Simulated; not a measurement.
# The gap of AlN (P6_3mc): a ladder of methods and an error budget, part 2 of 2

Wanted: the gap of AlN (P6_3mc) by functionals, hybrids and G0W0, carried to the basis limit, with what remains uncertain.

Density functionals, hybrids, G0W0, plane waves, PAW. Known limits of the many-body steps: not at the basis limit; coarse k mesh.

So far. Step 11 (G0W0, 6×6×4 mesh, 268 empty bands, screening to 200 eV): Against the run with 6×6×4 mesh, 124 empty bands, screening to 120 eV, the gap moves by +0.11 eV. Step 12 (G0W0@PBE, 6×6×2 mesh, 124 empty bands, screening to 120 …): Against the run with 6×6×4 mesh, 124 empty bands, screening to 120 eV, the gap moves by +0.016 eV.

The database entry behind the starting cell differs from later determinations by our own check (inner coordinate u about 0.002 short), so it need not match the best structure at ambient conditions.

In doubt: masses and optical values from hybrid runs of this build are listed as unsure (step 13), which bears on the screening that GW takes from such a start.

## 13. G0W0@HSE06, 6×6×4 mesh, 124 empty bands, screening to 120 eV

The same correction from a different start measures what one shot leaves open.

This step: G0W0 on HSE06, plane waves, PAW.

Input file input.yaml:

```yaml
crystal:
  lattice:
    - [3.113, 0.0, 0.0]
    - [-1.5565, 2.695937082, 0.0]
    - [0.0, 0.0, 4.981]
  atoms:
    - { symbol: Al, position: [0.3333333333, 0.6666666667, 0.0] }
    - { symbol: Al, position: [0.6666666667, 0.3333333333, 0.5] }
    - { symbol: "N", position: [0.3333333333, 0.6666666667, 0.38] }
    - { symbol: "N", position: [0.6666666667, 0.3333333333, 0.88] }
kpoints:
  mp_grid: { grid: [6, 6, 4] }
hamiltonian:
  xc: hse06
scf:
  occupations: { method: fixed }
gw:
  n_empty_bands: 124
  ecut_chi: 120
  qp_bands: [v2, c2]
  qp_kpoints: band_edges
  screening: { model: contour_deformation }
```

Run with:

```sh
dft run input.yaml --threads 2 --pin off --max-ram 92160MiB --backend cuda --events-out ev --progress --plain --runs-dir out --devices 1 --max-vram 13GiB  # rebuilt from the run's record
```

Wall time 38 s (1 × NVIDIA H100 80GB HBM3 (shared by 6 runs) with 2 threads of AMD EPYC 7R13 (Zen 3), shared host); peak memory 1.4 GiB.

Numbers from this step:

| Quantity | Value |
| --- | --- |
| bands summed | 132 |
| RPA ε∞ on this mesh (eigenvalues) | 3.575, 3.575, 3.685 |
| plane waves in the screening matrix | 135 |
| G0W0 gap on the mesh | 6.445 eV |
| k of the valence top | 0, 0, 0 |
| k of the conduction bottom | 0, 0, 0 |
| starting gap on the mesh | 5.580 eV |
| least direct G0W0 gap on the computed points | 6.445 eV |

Against the run with 6×6×4 mesh, 124 empty bands, screening to 120 eV on PBE, the gap moves by +0.64 eV, while the start moved by +1.37 eV.

## 14. G0W0@PBE, 6×6×4 mesh, 124 empty bands, screening to 120 eV, plasmon pole

A plasmon pole stands in for the full frequency dependence of the screening; this run shows what that costs in accuracy.

This step: G0W0 on PBE, plane waves, PAW.

input.yaml: that of step 13 with these lines changed.

```diff
@@ -13,3 +13,3 @@
 hamiltonian:
-  xc: hse06
+  xc: pbe
 scf:
@@ -21,2 +21,2 @@
   qp_kpoints: band_edges
-  screening: { model: contour_deformation }
+  screening: { model: godby_needs }
```

It took 14 s on 1 × NVIDIA H100 80GB HBM3 (shared by 6 runs) with 2 threads; peak memory 1.2 GiB; 14 s of CPU time.

Numbers from this step:

| Property | Result |
| --- | --- |
| bands summed | 132 |
| plasmon-pole fit frequency | 22.97 eV |
| RPA ε∞ on this mesh (eigenvalues) | 4.225, 4.225, 4.374 |
| plane waves in the screening matrix | 135 |
| G0W0 gap on the mesh | 5.759 eV |
| k of the valence top | 0, 0, 0 |
| k of the conduction bottom | 0, 0, 0 |
| starting gap on the mesh | 4.213 eV |
| least direct G0W0 gap on the computed points | 5.759 eV |

Against the run with 6×6×4 mesh, 124 empty bands, screening to 120 eV, the gap moves by −0.05 eV.

## 15. G0W0@PBE, 6×6×4 mesh, 124 empty bands, screening to 120 eV, hard PAW files

Other atomic data (hard PAW) test the pseudisation: the cutoff goes from 420 to 900 eV and the valence electrons from 16 to 32, which opens shells that were frozen.

input.yaml: that of step 14 with these lines changed.

```diff
@@ -14,2 +14,3 @@
   xc: pbe
+  pseudopotentials: { kind: paw, source: dft }
 scf:
@@ -21,2 +22,2 @@
   qp_kpoints: band_edges
-  screening: { model: godby_needs }
+  screening: { model: contour_deformation }
```

Wall time 14 s (1 × NVIDIA H100 80GB HBM3 (shared by 6 runs) with 2 threads); peak memory 1.3 GiB; 17 s of CPU time.

This step gave:

| Property | Result |
| --- | --- |
| bands summed | 140 |
| RPA ε∞ on this mesh (eigenvalues) | 4.261, 4.261, 4.409 |
| plane waves in the screening matrix | 135 |
| G0W0 gap on the mesh | 5.761 eV |
| k of the valence top | 0, 0, 0 |
| k of the conduction bottom | 0, 0, 0 |
| starting gap on the mesh | 4.221 eV |
| least direct G0W0 gap on the computed points | 5.761 eV |

Against the run with 6×6×4 mesh, 124 empty bands, screening to 120 eV, the gap moves by −0.05 eV.

## 16. G0W0@LDA, 6×6×4 mesh, 124 empty bands, screening to 120 eV

This step: G0W0 on LDA, plane waves, PAW.

input.yaml: that of step 15 with these lines changed.

```diff
@@ -13,4 +13,3 @@
 hamiltonian:
-  xc: pbe
-  pseudopotentials: { kind: paw, source: dft }
+  xc: lda
 scf:
```

Elapsed: 5.5 s, on 1 × NVIDIA H100 80GB HBM3 (shared by 6 runs) with 2 threads; peak memory 1.1 GiB.

Numbers from this step:

```
bands summed                                 : 132
RPA ε∞ on this mesh (eigenvalues)            : 4.304, 4.304, 4.447
plane waves in the screening matrix          : 135
G0W0 gap on the mesh                         : 5.817 eV
k of the valence top                         : 0, 0, 0
k of the conduction bottom                   : 0, 0, 0
starting gap on the mesh                     : 4.239 eV
least direct G0W0 gap on the computed points : 5.817 eV
```

Against the run with 6×6×4 mesh, 124 empty bands, screening to 120 eV on HSE06, the gap moves by −0.63 eV, while the start moved by −1.34 eV.

## 17. The ladder

Times are wall times on 1 × NVIDIA H100 80GB HBM3 (shared by 6 runs) with 2 threads of AMD EPYC 7R13 (Zen 3), shared host, good to a factor of about two. G0W0 rows are gaps on the mesh, lowered by the amount that the mesh misses the start's edges, a rough step that assumes the same correction there.

| level | gap (eV) | least direct gap (eV) | time |
| --- | --- | --- | --- |
| PBE | 4.21 | 4.21 | 2.7 s |
| LDA | 4.24 | 4.24 | 2.2 s |
| r2SCAN | 4.86 | 4.86 | 3.5 s |
| HSE06 | 5.58 | 5.58 | 7.7 s |
| PBE0 | 6.31 | 6.31 | 11 s |
| DDH-PBE0 | 6.06 | 6.06 | 15 s |
| G0W0@PBE (44 empty bands) | 5.48 | - | 12 s |
| G0W0@PBE (124 empty bands) | 5.81 | - | 13 s |
| G0W0@PBE (268 empty bands) | 5.91 | - | 12 s |
| G0W0@PBE (124 empty bands, 6×6×2) | 5.82 | - | 8.1 s |
| G0W0@HSE06 (124 empty bands) | 6.44 | - | 38 s |
| G0W0@PBE (124 empty bands, plasmon pole) | 5.76 | - | 14 s |
| G0W0@PBE (124 empty bands, hard PAW) | 5.76 | - | 14 s |
| G0W0@LDA (124 empty bands) | 5.82 | - | 5.5 s |

## 18. Adding up the best estimate

```
                                                                   term      eV  running total (eV)
                                             G0W0 on the mesh, top rung   5.914               5.914
to the limit, by a line in one over the bands through the two top rungs  +0.098               6.012
```

Changes that are not added in, each against a run with equal bands and cutoff:

```csv
change,eV
the coarser 6×6×2 mesh (change of the correction alone),+0.02
start HSE06,+0.64
plasmon pole in place of full frequency,−0.05
hard PAW files,−0.05
start LDA,+0.01
```

## 19. Summary of results

```json
{
 "PBE gap": "4.21 eV, direct",
 "HSE06": "5.58 eV",
 "PBE0": "6.31 eV",
 "DDH-PBE0": "6.06 eV",
 "G0W0, top rung on the mesh": "5.91 eV",
 "best estimate, G0W0@PBE": "6.01 eV",
 "GW settings of the top rung": "6×6×4 mesh, 268 empty bands, screening to 200 eV",
 "known limits": "one-shot GW, static lattice"
}
```

The best estimate for G0W0@PBE is 6.01 eV, direct on the mesh, against 4.21 eV at the start. The pair of rungs below gives a limit +0.01 eV away. Of the changes left open the largest, +0.64 eV, comes from starting at HSE06. Among the functionals DDH-PBE0 comes nearest: +0.05 eV from the estimate. That ranking leans on the start chosen for G0W0. The RPA ε∞ on the GW mesh averages 4.3 against 4.5 from perturbation theory, which takes a denser mesh of its own and holds the xc response as well. All runs took 3 min, 65 % of it in G0W0.

[Paths, hosts, dates, memory and timing lines, banners, echoed tables and standing remarks are left out of the program output.]

[Logs are printed without paths, hosts, clocks, repeated set-up lines and the standing remarks that a program may print on its own settings, such as how far it seeks lower states.]

[Runs of the session that timed out or met a known fault of the program may be left out.]

[Cells called generated may have been cut or substituted from an entry of the Crystallography Open Database or the Materials Project.]

[Hosts, paths, dates, database ids (printed as entryN), source tags and the programs' standing remarks are cut or masked in the printed files.]
